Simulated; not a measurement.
**MgF2 (P4_2/mnm): Ni_Mg, q = +1**

Wanted: the geometry of Ni_Mg at charge +1 in MgF2 (P4_2/mnm), and the states that it brings. We take a cell of 72 host atoms with 1 Mg taken out and 1 Ni put in.

Program: an electronic-structure code. Level of theory: plane-wave PAW DFT, PBEsol; relaxation and single points of a defect supercell at fixed charge in a uniform background. Results are calculated unless marked as measured.

## Step 1: Set-up

The cell holds 72 atoms: 23 Mg, 48 F and 1 Ni. Cell: a = 9.279 Å, b = 9.279 Å, c = 9.191 Å, α = 90.0°, β = 90.0°, γ = 90.0°. It derives from MgF2 (space group P4_2/mnm). Nearest the centre at fractional (0.500, 0.500, 0.667): Ni68 at 0.00 Å, F15 at 1.99 Å, F71 at 1.99 Å, F28 at 2.00 Å, F54 at 2.00 Å, F34 at 2.00 Å, F48 at 2.00 Å, Mg62 at 3.06 Å. The cell carries charge +1.

Known beforehand: the electronic dielectric constant, (2.03, 2.03, 2.06), and the static one, (5.73, 5.73, 4.84), from a response run on this crystal (DFPT, PBEsol) at that run's own cell.

The cell's shortest repeat is 9.2 Å.

The total moment is held at 1 μB.

## Step 2: Relaxing the atoms, PBEsol

Each atom starts 0.05 Å or so off its site in a random direction: a symmetric start keeps its symmetry, and would miss off-centre moves and Jahn–Teller distortions. Forces are taken at one point at (¼, ¼, ¼). The cell holds 1 electron fewer than the neutral one, with a uniform background that keeps it neutral on the whole. The electron count is odd, so at least one spin is unpaired; this run locks the moment at 1 μB.

qp1_M1.relax/input.yaml

```yaml
crystal:
  lattice:
    - [9.27873723, 0.0, 0.0]
    - [0.0, 9.27873723, 0.0]
    - [0.0, 0.0, 9.19092355]
  atoms:
    - { symbol: Mg, position: [0.25, 0.25, 0.16666667] }
    - { symbol: Mg, position: [0.0, 0.0, 0.0] }
    - { symbol: F, position: [0.34826869, 0.34826869, 0.0] }
    - { symbol: F, position: [0.40173131, 0.09826869, 0.16666667] }
    - { symbol: F, position: [0.15173131, 0.15173131, 0.0] }
    - { symbol: F, position: [0.09826869, 0.40173131, 0.16666667] }
    - { symbol: Mg, position: [0.25, 0.25, 0.5] }
    - { symbol: Mg, position: [0.0, 0.0, 0.33333333] }
    - { symbol: F, position: [0.34826869, 0.34826869, 0.33333333] }
    - { symbol: F, position: [0.40173131, 0.09826869, 0.5] }
    - { symbol: F, position: [0.15173131, 0.15173131, 0.33333333] }
    - { symbol: F, position: [0.09826869, 0.40173131, 0.5] }
    - { symbol: Mg, position: [0.25, 0.25, 0.83333333] }
    - { symbol: Mg, position: [0.0, 0.0, 0.66666667] }
    - { symbol: F, position: [0.34826869, 0.34826869, 0.66666667] }
    - { symbol: F, position: [0.40173131, 0.09826869, 0.83333333] }
    - { symbol: F, position: [0.15173131, 0.15173131, 0.66666667] }
    - { symbol: F, position: [0.09826869, 0.40173131, 0.83333333] }
    - { symbol: Mg, position: [0.25, 0.75, 0.16666667] }
    - { symbol: Mg, position: [0.0, 0.5, 0.0] }
    - { symbol: F, position: [0.34826869, 0.84826869, 0.0] }
    - { symbol: F, position: [0.40173131, 0.59826869, 0.16666667] }
    - { symbol: F, position: [0.15173131, 0.65173131, 0.0] }
    - { symbol: F, position: [0.09826869, 0.90173131, 0.16666667] }
    - { symbol: Mg, position: [0.25, 0.75, 0.5] }
    - { symbol: Mg, position: [0.0, 0.5, 0.33333333] }
    - { symbol: F, position: [0.34826869, 0.84826869, 0.33333333] }
    - { symbol: F, position: [0.40173131, 0.59826869, 0.5] }
    - { symbol: F, position: [0.15173131, 0.65173131, 0.33333333] }
    - { symbol: F, position: [0.09826869, 0.90173131, 0.5] }
    - { symbol: Mg, position: [0.25, 0.75, 0.83333333] }
    - { symbol: Mg, position: [0.0, 0.5, 0.66666667] }
    - { symbol: F, position: [0.34826869, 0.84826869, 0.66666667] }
    - { symbol: F, position: [0.40173131, 0.59826869, 0.83333333] }
    - { symbol: F, position: [0.15173131, 0.65173131, 0.66666667] }
    - { symbol: F, position: [0.09826869, 0.90173131, 0.83333333] }
    - { symbol: Mg, position: [0.75, 0.25, 0.16666667] }
    - { symbol: Mg, position: [0.5, 0.0, 0.0] }
    - { symbol: F, position: [0.84826869, 0.34826869, 0.0] }
    - { symbol: F, position: [0.90173131, 0.09826869, 0.16666667] }
    - { symbol: F, position: [0.65173131, 0.15173131, 0.0] }
    - { symbol: F, position: [0.59826869, 0.40173131, 0.16666667] }
    - { symbol: Mg, position: [0.75, 0.25, 0.5] }
    - { symbol: Mg, position: [0.5, 0.0, 0.33333333] }
    - { symbol: F, position: [0.84826869, 0.34826869, 0.33333333] }
    - { symbol: F, position: [0.90173131, 0.09826869, 0.5] }
    - { symbol: F, position: [0.65173131, 0.15173131, 0.33333333] }
    - { symbol: F, position: [0.59826869, 0.40173131, 0.5] }
    - { symbol: Mg, position: [0.75, 0.25, 0.83333333] }
    - { symbol: Mg, position: [0.5, 0.0, 0.66666667] }
    - { symbol: F, position: [0.84826869, 0.34826869, 0.66666667] }
    - { symbol: F, position: [0.90173131, 0.09826869, 0.83333333] }
    - { symbol: F, position: [0.65173131, 0.15173131, 0.66666667] }
    - { symbol: F, position: [0.59826869, 0.40173131, 0.83333333] }
    - { symbol: Mg, position: [0.75, 0.75, 0.16666667] }
    - { symbol: Mg, position: [0.5, 0.5, 0.0] }
    - { symbol: F, position: [0.84826869, 0.84826869, 0.0] }
    - { symbol: F, position: [0.90173131, 0.59826869, 0.16666667] }
    - { symbol: F, position: [0.65173131, 0.65173131, 0.0] }
    - { symbol: F, position: [0.59826869, 0.90173131, 0.16666667] }
    - { symbol: Mg, position: [0.75, 0.75, 0.5] }
    - { symbol: Mg, position: [0.5, 0.5, 0.33333333] }
    - { symbol: F, position: [0.84826869, 0.84826869, 0.33333333] }
    - { symbol: F, position: [0.90173131, 0.59826869, 0.5] }
    - { symbol: F, position: [0.65173131, 0.65173131, 0.33333333] }
    - { symbol: F, position: [0.59826869, 0.90173131, 0.5] }
    - { symbol: Mg, position: [0.75, 0.75, 0.83333333] }
    - { symbol: Ni, position: [0.5, 0.5, 0.66666667], spin: 1.0 }
    - { symbol: F, position: [0.84826869, 0.84826869, 0.66666667] }
    - { symbol: F, position: [0.90173131, 0.59826869, 0.83333333] }
    - { symbol: F, position: [0.65173131, 0.65173131, 0.66666667] }
    - { symbol: F, position: [0.59826869, 0.90173131, 0.83333333] }
  host:
    repeats: [2, 2, 3]
    atoms:
      - { symbol: Mg, position: [0.5, 0.5, 0.5] }
      - { symbol: Mg, position: [0.0, 0.0, 0.0] }
      - { symbol: F, position: [0.69653738, 0.69653738, 0.0] }
      - { symbol: F, position: [0.80346262, 0.19653738, 0.5] }
      - { symbol: F, position: [0.30346262, 0.30346262, 0.0] }
      - { symbol: F, position: [0.19653738, 0.80346262, 0.5] }
total_charge: 1
basis:
  ecutwfc: 420
  xc_grid: 2
hamiltonian:
  xc: pbesol
  pseudopotentials: { kind: paw, paw: { folder: soft_1 }, xc_functional: pbe }
kpoints:
  mp_grid: { grid: [1, 1, 1], shift: [0.25, 0.25, 0.25] }
magnetization:
  spin_polarized: true
  initial_magnetization: 1
  spin_locking: { lock_magnetization: hard }
scf:
  occupations: { method: fixed }
  max_iter: 80
output:
  forces: true
  charged_corrections:
    epsilon: [2.03, 2.03, 2.06]
    static_epsilon: [5.73, 5.73, 4.84]
    defect_position: [0.5, 0.5, 0.666667]
relax:
  f_tol: 0.02
  max_steps: 80
  random_displacement: { amplitude: 0.05, seed: 9226 }
checkpoint:
  write: "../qp1_M1.relax.run"
  compress: false
  write_wavefunctions: true
  write_every: 100000
```

Started as:

```sh
$ dft run input.yaml --threads 4 --pin off --max-ram 15073MiB --backend cpu --events-out ev --progress --plain --runs-dir out
```

Numbers of over 12 decimals in the logs are rounded to 6 here.

Log:

```text
[... repeated set-up lines and file paths are left out, and long positions are rounded to six places ...]
Engine: dft, aarch64-unknown-linux-gnu
Pseudopotentials: kind: paw
Pseudopotential: Mg, paw, valence charge 10, recommended cutoff 420 eV (normal), soft_1/Mg.paw
Pseudopotential: F, paw, valence charge 7, recommended cutoff 420 eV (normal), soft_1/F.paw
Pseudopotential: Ni, paw, valence charge 18, recommended cutoff 420 eV (normal), soft_1/Ni.paw
Functional definition: PBEsol
  exchange = pbesol_x
  correlation = pbesol_c
Crystal: 72 atoms, lattice volume = 791.292 Å³
Basis set: ecut = 420 eV, 15483 PW (Γ), exchange–correlation on 128×128×128 points (8 copies of the dense FFT grid, shifted against one another)
Bands: 364, of which v1, the nominal top of the filled ones, is band 292 counted from 1 (291 counted from 0)
Symmetry: 1 space group operations
k-points: 1
Non-local potential: Mg, projectors of the file, l = 0: 3, l = 1: 2, l = 2: 1
Non-local potential: F, projectors of the file, l = 0: 2, l = 1: 2, l = 2: 1
Non-local potential: Ni, projectors of the file, l = 0: 3, l = 1: 2, l = 2: 3, l = 3: 1
PAW form: soft (Blöchl's): semilocal exchange-correlation on the pseudo side does not see the compensation charge
PAW frozen core: Mg, regenerated for the run's functional, and the local potential with it (the file was generated under x = pbe(κ = 0.804, μ = 0.219515), c = pbe(β = 0.066725))
PAW frozen core: F, regenerated for the run's functional, and the local potential with it (the file was generated under x = pbe(κ = 0.804, μ = 0.219515), c = pbe(β = 0.066725))
PAW frozen core: Ni, regenerated for the run's functional, and the local potential with it (the file was generated under x = pbe(κ = 0.804, μ = 0.219515), c = pbe(β = 0.066725))
PAW one-centre angular grid: Mg, 110 points (default); XC on 64 Gauss nodes
PAW one-centre angular grid: F, 110 points (default); XC on 64 Gauss nodes
PAW one-centre angular grid: Ni, 590 points (default); XC on 64 Gauss nodes
Initial density: superposition of atomic densities (chi_scale 0.1, normalization cell, long waves kept (reshape's long-wave potential 0.27 eV rms))
Starting moments: Σ|m| = 1 μB on 1 of 72 sites
Initial wavefunctions: pseudopotential atomic-orbital guess
Functional: x = pbesol(κ = 0.804, μ = 0.123457), c = pbesol(β = 0.046)
SCF iter   1: F=—  HF=-88374.131584 eV  |F-HF|=—  |Δ(HF+E_count)|=         —  Δρ=1.04e-1 (↑7.76e-2 ↓1.04e-1)  dr2=2.10e2  dr2_m=2.21e0  M=1.000 μB ∫|m|=1.048 μB  β_m=0.30  ethr=3.10e-3  ⟨swp⟩=5.0  Hψ=2156  notcnv=0  defer=140
preconditioner: auto → Resta (q_TF=auto, 2.593 Å⁻¹)  ε∞=3.0  [insulator: Δε(μ)=0.051 eV  Ē_g=18.232 eV  n_scr=250 (ndim 8)  ℏωp=26.1 eV  f_vac=0.006  ε∞_Penn≈3.0]
spin=Collinear: Resta preconditioning applied to the charge; magnetization (m = ρ↑ − ρ↓) channel mixes plain (no charge-response kernel on spin).
SCF iter   2: F=—  HF=-88331.208050 eV  |F-HF|=—  |Δ(HF+E_count)|=    4.29e1  Δρ=4.32e-2 (↑4.00e-2 ↓4.32e-2)  dr2=3.64e1  dr2_m=4.30e-1  M=1.000 μB ∫|m|=1.105 μB  β_m=0.30  ethr=3.10e-3  ⟨swp⟩=4.0  Hψ=1916  notcnv=0  defer=140
SCF iter   3: F=—  HF=-88324.824952 eV  |F-HF|=—  |Δ(HF+E_count)|=    6.38e0  Δρ=2.83e-2 (↑2.83e-2 ↓2.70e-2)  dr2=1.91e1  dr2_m=3.12e-1  M=1.000 μB ∫|m|=1.191 μB  β_m=0.46  ethr=3.10e-3  ⟨swp⟩=3.0  Hψ=1372  notcnv=0  defer=139
SCF iter   4: F=—  HF=-88322.316414 eV  |F-HF|=—  |Δ(HF+E_count)|=    2.51e0  Δρ=2.64e-2 (↑2.64e-2 ↓2.11e-2)  dr2=1.03e1  dr2_m=6.33e-1  M=1.000 μB ∫|m|=1.105 μB  β_m=0.45  ethr=3.10e-3  ⟨swp⟩=2.5  Hψ=1179  notcnv=0  defer=139
SCF iter   5: F=—  HF=-88320.592112 eV  |F-HF|=—  |Δ(HF+E_count)|=    1.72e0  Δρ=1.78e-2 (↑1.78e-2 ↓1.09e-2)  dr2=2.94e0  dr2_m=4.57e-1  M=1.000 μB ∫|m|=1.174 μB  β_m=0.60  ethr=1.77e-3  ⟨swp⟩=2.5  Hψ=1078  notcnv=0  defer=141
SCF iter   6: F=—  HF=-88320.470271 eV  |F-HF|=—  |Δ(HF+E_count)|=   1.22e-1  Δρ=2.63e-2 (↑2.63e-2 ↓6.80e-3)  dr2=6.09e0  dr2_m=1.66e0  M=1.000 μB ∫|m|=2.998 μB  β_m=0.60  ethr=5.04e-4  ⟨swp⟩=3.0  Hψ=933  notcnv=0  defer=141
SCF iter   7: F=—  HF=-88320.255048 eV  |F-HF|=—  |Δ(HF+E_count)|=   2.15e-1  Δρ=9.82e-3 (↑9.82e-3 ↓6.33e-3)  dr2=1.04e0  dr2_m=1.34e-1  M=1.000 μB ∫|m|=1.351 μB  β_m=0.59  ethr=5.04e-4  ⟨swp⟩=2.0  Hψ=783  notcnv=0  defer=141
SCF iter   8: F=—  HF=-88320.234315 eV  |F-HF|=—  |Δ(HF+E_count)|=   2.07e-2  Δρ=1.22e-2 (↑1.22e-2 ↓2.65e-3)  dr2=9.41e-1  dr2_m=3.14e-1  M=1.000 μB ∫|m|=2.154 μB  β_m=0.48  ethr=1.78e-4  ⟨swp⟩=2.5  Hψ=1081  notcnv=0  defer=141
SCF iter   9: F=—  HF=-88320.239696 eV  |F-HF|=—  |Δ(HF+E_count)|=   5.38e-3  Δρ=2.24e-2 (↑2.24e-2 ↓1.73e-3)  dr2=4.82e0  dr2_m=9.36e-1  M=1.000 μB ∫|m|=2.948 μB  β_m=0.41  ethr=1.61e-4  ⟨swp⟩=2.0  Hψ=784  notcnv=0  defer=141  recentre
SCF iter  10: F=—  HF=-88320.233847 eV  |F-HF|=—  |Δ(HF+E_count)|=   5.85e-3  Δρ=1.43e-2 (↑1.43e-2 ↓1.14e-3)  dr2=7.86e-1  dr2_m=3.56e-1  M=1.000 μB ∫|m|=1.378 μB  β_m=0.31  ethr=1.61e-4  ⟨swp⟩=2.0  Hψ=612  notcnv=0  defer=141
SCF iter  11: F=—  HF=-88320.222228 eV  |F-HF|=—  |Δ(HF+E_count)|=   1.16e-2  Δρ=1.39e-2 (↑1.39e-2 ↓4.73e-4)  dr2=7.01e-1  dr2_m=3.48e-1  M=1.000 μB ∫|m|=1.409 μB  β_m=0.37  ethr=1.35e-4  ⟨swp⟩=2.0  Hψ=597  notcnv=0  defer=141
SCF iter  12: F=—  HF=-88320.191892 eV  |F-HF|=—  |Δ(HF+E_count)|=   3.03e-2  Δρ=1.19e-2 (↑1.19e-2 ↓4.69e-4)  dr2=5.66e-1  dr2_m=2.54e-1  M=1.000 μB ∫|m|=1.343 μB  β_m=0.47  ethr=1.20e-4  ⟨swp⟩=2.0  Hψ=690  notcnv=0  defer=137
SCF iter  13: F=—  HF=-88320.182263 eV  |F-HF|=—  |Δ(HF+E_count)|=   9.63e-3  Δρ=9.98e-3 (↑9.98e-3 ↓6.29e-4)  dr2=4.06e-1  dr2_m=1.77e-1  M=1.000 μB ∫|m|=1.467 μB  β_m=0.45  ethr=9.72e-5  ⟨swp⟩=2.0  Hψ=691  notcnv=0  defer=139
SCF iter  14: F=—  HF=-88320.173620 eV  |F-HF|=—  |Δ(HF+E_count)|=   8.64e-3  Δρ=6.61e-3 (↑6.61e-3 ↓3.99e-4)  dr2=2.13e-1  dr2_m=7.80e-2  M=1.000 μB ∫|m|=1.435 μB  β_m=0.46  ethr=6.97e-5  ⟨swp⟩=2.0  Hψ=597  notcnv=0  defer=137
SCF iter  15: F=—  HF=-88320.183685 eV  |F-HF|=—  |Δ(HF+E_count)|=   1.01e-2  Δρ=1.11e-2 (↑1.11e-2 ↓1.75e-4)  dr2=4.20e-1  dr2_m=2.25e-1  M=1.000 μB ∫|m|=1.509 μB  β_m=0.73  ethr=3.65e-5  ⟨swp⟩=2.0  Hψ=598  notcnv=0  defer=139  recentre
SCF iter  16: F=—  HF=-88320.172021 eV  |F-HF|=—  |Δ(HF+E_count)|=   1.17e-2  Δρ=5.38e-3 (↑5.38e-3 ↓2.30e-4)  dr2=1.23e-1  dr2_m=5.17e-2  M=1.000 μB ∫|m|=1.484 μB  β_m=0.25  ethr=3.65e-5  ⟨swp⟩=2.0  Hψ=598  notcnv=0  defer=141
SCF iter  17: F=—  HF=-88320.167617 eV  |F-HF|=—  |Δ(HF+E_count)|=   4.40e-3  Δρ=4.25e-3 (↑4.25e-3 ↓1.87e-4)  dr2=1.18e-1  dr2_m=3.31e-2  M=1.000 μB ∫|m|=1.770 μB  β_m=0.77  ethr=2.11e-5  ⟨swp⟩=2.0  Hψ=612  notcnv=0  defer=141
[...]
relax step  11: F+E_penalty+E_count = -88321.72439235 eV  Δ(F+E_penalty+E_count) = -1.723e-3 eV  max|allowed force component| = 1.013e-1 eV/Å  Δτ_max = 0.0277 Å  (11 SCF iters, accepted)
relax step  12: F+E_penalty+E_count = -88321.72325116 eV  Δ(F+E_penalty+E_count) = +1.141e-3 eV  max|allowed force component| = 1.369e-1 eV/Å  Δτ_max = 0.0197 Å  (7 SCF iters, dr2 threshold 6.90e-6 eV, rejected (line search))
relax step  13: F+E_penalty+E_count = -88321.72721565 eV  Δ(F+E_penalty+E_count) = -2.823e-3 eV  max|allowed force component| = 4.233e-2 eV/Å  Δτ_max = 0.0098 Å  (8 SCF iters, accepted)
SCF iter   1: F=—  HF=-88321.725915 eV  |F-HF|=—  |Δ(HF+E_count)|=         —  Δρ=5.61e-4 (↑5.61e-4 ↓3.24e-4)  dr2=1.18e-3  dr2_m=5.69e-4  M=1.000 μB ∫|m|=1.075 μB  β_m=0.30  ethr=2.36e-6  ⟨swp⟩=4.0  Hψ=1535  notcnv=0  defer=141
SCF iter   2: F=—  HF=-88321.725782 eV  |F-HF|=—  |Δ(HF+E_count)|=   1.32e-4  Δρ=2.59e-4 (↑2.59e-4 ↓2.35e-4)  dr2=3.86e-4  dr2_m=1.28e-4  M=1.000 μB ∫|m|=1.075 μB  β_m=0.43  ethr=2.02e-7  ⟨swp⟩=1.5  Hψ=1073  notcnv=0  defer=134
SCF iter   3: F=—  HF=-88321.725768 eV  |F-HF|=—  |Δ(HF+E_count)|=   1.40e-5  Δρ=1.21e-4 (↑1.21e-4 ↓9.89e-5)  dr2=9.39e-5  dr2_m=3.20e-5  M=1.000 μB ∫|m|=1.075 μB  β_m=0.49  ethr=6.62e-8  ⟨swp⟩=2.0  Hψ=1152  notcnv=0  defer=134
SCF iter   4: F=—  HF=-88321.727729 eV  |F-HF|=—  |Δ(HF+E_count)|=   1.96e-3  Δρ=3.13e-5 (↑3.13e-5 ↓3.12e-5)  dr2=1.79e-5  dr2_m=1.11e-6  M=1.000 μB ∫|m|=1.075 μB  β_m=0.45  ethr=1.61e-8  ⟨swp⟩=2.0  Hψ=1178  notcnv=0  defer=134
SCF iter   5: F=—  HF=-88321.727728 eV  |F-HF|=—  |Δ(HF+E_count)|=   9.42e-7  Δρ=1.84e-5 (↑1.30e-5 ↓1.84e-5)  dr2=4.00e-6  dr2_m=4.00e-7  M=1.000 μB ∫|m|=1.075 μB  β_m=0.46  ethr=3.08e-9  ⟨swp⟩=2.0  Hψ=1177  notcnv=0  defer=134
SCF iter   6: F=—  HF=-88321.727728 eV  |F-HF|=—  |Δ(HF+E_count)|=   5.72e-9  Δρ=9.44e-6 (↑9.44e-6 ↓7.00e-6)  dr2=6.86e-7  dr2_m=2.25e-7  M=1.000 μB ∫|m|=1.075 μB  β_m=0.69  ethr=6.86e-10  ⟨swp⟩=2.0  Hψ=1177  notcnv=0  defer=134
iter 7 did not close the SCF: its close was put off for a magnetic moment that had not settled (scf_convergence_deferred on its scf_iter line)
SCF iter   7: F=-88321.727728 eV  HF=-88321.727728 eV  |F-HF|=7.07e-9  |Δ(HF+E_count)|=   1.24e-7  Δρ=1.67e-6 (↑1.33e-6 ↓1.67e-6)  dr2=3.19e-8  dr2_m=6.49e-9  M=1.000 μB ∫|m|=1.075 μB  β_m=0.75  ethr=1.72e-11  ⟨swp⟩=2.0  Hψ=2493  notcnv=0
SCF iter   8: F=-88321.727728 eV  HF=-88321.727728 eV  |F-HF|=6.55e-10  |Δ(HF+E_count)|=   7.31e-9  Δρ=8.92e-7 (↑8.92e-7 ↓5.47e-7)  dr2=4.55e-9  dr2_m=2.02e-9  M=1.000 μB ∫|m|=1.075 μB  ethr=5.47e-12  ⟨swp⟩=2.0  Hψ=1916  notcnv=0
SCF 14 converged in 8 iterations: F = -88321.727728 eV  dr2 = 4.55e-9
relax step  14: F+E_penalty+E_count = -88321.72772829 eV  Δ(F+E_penalty+E_count) = -5.126e-4 eV  max|allowed force component| = 8.192e-3 eV/Å  Δτ_max = 0.0075 Å  (8 SCF iters, accepted)
NSCF: frozen V_eff on 1 k-points
the band table was solved once a step of the walk had ended and its energy, with any forces and stress, was formed, with the checks that follow a solve (2998 applications of the Hamiltonian). They found nothing against the state; [...]
SCF converged after 8 iterations
Stability checked in part: among states of this total moment the steps that led to this state did not find it unstable. No probe was made; neither looks for a lower state of another moment (fixed_total_moment; see scf.lower_state_search)
Magnetization: 1.0000 μB (292.0000 up, 291.0000 down)
Absolute magnetization: 1.0702 μB (∫|ρ↑−ρ↓|, with the PAW one-centre terms)
Spin contamination: 0.0053 ħ² per cell (⟨S²⟩ above its minimum at these occupations)
Per-site moments (μB) at R_I (Å): [(-2.1945853098743113e-6, 0.820941), (4.916834583096425e-7, 0.820505), (7.654360081639935e-5, 0.814624), [... 69 left out ...]
Free energy (F): -88321.727728 eV
Harris-Foulkes:  -88321.727728 eV  (|F-HF|=6.55e-10)
Internal energy: -88321.727728 eV  (E = F + TS)
E sigma→0 (E₀):  -88321.727728 eV
Fermi energy:    3.205036 (↑ 3.205036, ↓ 2.809017) eV
--- Per-component energies (eV) ---
  E_band       = -10068.106670
  E_kinetic    = 11487.840916
  E_local      = -69293.370953  (includes V_loc(G=0)·N_el)
  E_nonlocal   = 8574.380649
  E_hartree    = 24933.664567
  E_xc         = -4379.821064
  E_vxc        = -5657.192896  (∫ρ·V_xc dr)
  E_paw        = -17795.799605  (= ΣΔE_a)
  E_vpaw       = -5047.125831  (= ΣTr[D̂ρ^β])
  E_aug_tail   = 0.031410  (compensation charges beyond the density's cutoff)
  E_ewald      = -41852.242019
  E_core_change = 3.588370  (= ΣΔE_core)
  E_smearing   = -0.000000  (= −TS)
  E_closure    = -0.000000  (closes the sum)
  E_deformation_potential = 12.900576  (in the stress; not in F)
  Σ components = -88321.727728   (vs F -88321.727728, Δ=0.00e0)
--- Forces (eV/Å), atoms counted from 1 ---
  atom   1  Mg    -0.00019330    -0.00007112    -0.00021819
  atom   2  Mg     0.00070178    -0.00021377    -0.00143520
  [... 12 atoms left out ...]
  atom  15  F     -0.00792622    -0.00793189     0.00017200
  [... 12 atoms left out ...]
  atom  28  F     -0.00793116     0.00781850    -0.00380872
  [... 5 atoms left out ...]
  atom  34  F     -0.00380199     0.00364695     0.00381698
  atom  35  F      0.00051662     0.00025637    -0.00326860
  [... 12 atoms left out ...]
  atom  48  F      0.00308480    -0.00285294    -0.00381530
  [... 5 atoms left out ...]
  atom  54  F      0.00813352    -0.00798781     0.00390445
  [... 1 atom left out ...]
  atom  56  Mg    -0.00137403     0.00168088     0.00819216
  [... 5 atoms left out ...]
  atom  62  Mg     0.00136082    -0.00114717    -0.00800694
  [... 5 atoms left out ...]
  atom  68  Ni     0.00088923    -0.00003814    -0.00022492
  [... 2 atoms left out ...]
  atom  71  F      0.00788935     0.00773995    -0.00019329
  [... 1 atom left out ...]
  max |Σ_I F_I| component: 7.38e-6 eV/Å
--- Charged-cell corrections in eV (Makov–Payne, q = +1.000 e, ε = [5.730, 5.730, 4.840]) ---
  F (periodic)     = -88321.727728  (uncorrected; the corrections below are reported, never added to it)
  E_corr1          = +0.406973  (monopole, q²α_M/2ε̄L, of the cell on which ε is isotropic)
  F Makov-Payne    = -88321.320756  (F + E_corr1; no measured alignment; for a localised charge, not one spread in a band: unchecked)
  no potential alignment in this run, which stands beside a crystal: run the host's input off dft write-host-input, and read the two finished runs by dft place-levels (neither reads a slab, a wire or a sheet, whose cell leaves a vacuum)
--- Band table (eV) ---
  k-point 0 ↑: bands = ["-100.7989", "-68.3469", "-68.3456", "-68.2419", [... 356 left out ...] "17.8525", "17.8658", "17.9262", "17.9530"]
  k-point 0 ↓: bands = ["-99.7826", "-68.3469", "-68.3456", "-68.2419", [... 356 left out ...] "17.8551", "17.8678", "17.9295", "17.9552"]
--- Relaxed structure (14 steps of the walk, 11 accepted, 0 SCFs on fresh bases) ---
  F+E_penalty+E_count = -88321.72772829 eV   max|allowed force component| = 8.192e-3 eV/Å
  atoms:
    - { symbol: Mg, position: [0.250069, 0.250267, 0.165982] }
    - { symbol: Mg, position: [-0.001245, 0.001038, 0.000523] }
    [... 12 atoms left out ...]
    - { symbol: F, position: [0.359817, 0.360057, 0.665991] }
    [... 12 atoms left out ...]
    - { symbol: F, position: [0.401273, 0.598539, 0.501017] }
    [... 5 atoms left out ...]
    - { symbol: F, position: [0.408285, 0.591522, 0.817003] }
    - { symbol: F, position: [0.151349, 0.652152, 0.665568] }
    [... 12 atoms left out ...]
    - { symbol: F, position: [0.591298, 0.408474, 0.514959] }
    [... 5 atoms left out ...]
    - { symbol: F, position: [0.598304, 0.401470, 0.830941] }
    [... 1 atom left out ...]
    - { symbol: Mg, position: [0.503240, 0.496560, 0.001911] }
    [... 5 atoms left out ...]
    - { symbol: Mg, position: [0.496348, 0.503443, 0.330049] }
    [... 5 atoms left out ...]
    - { symbol: Ni, position: [0.499786, 0.500003, 0.665980] }
    [... 2 atoms left out ...]
    - { symbol: F, position: [0.639762, 0.639948, 0.665970] }
    [... 1 atom left out ...]
```

Run time: 8.5 min. Hardware: 4 threads of Arm Neoverse V2, shared host; peak memory 3.2 GiB; 33 min of CPU time.

(Part 1 of 2 ends here.)

[Logs are printed without paths, hosts, clocks, repeated set-up lines and the standing remarks that a program may print on its own settings, such as how far it seeks lower states.]

[Hosts, paths, dates, database ids (printed as entryN), source tags and the programs' standing remarks are cut or masked in the printed files.]

[A defect's name tells the site on which it was built; relaxed atoms can leave that site.]

[For some hosts the program warned that the k-mesh of the response run may be too coarse for force constants and the static dielectric constant; such warnings are not shown here.]
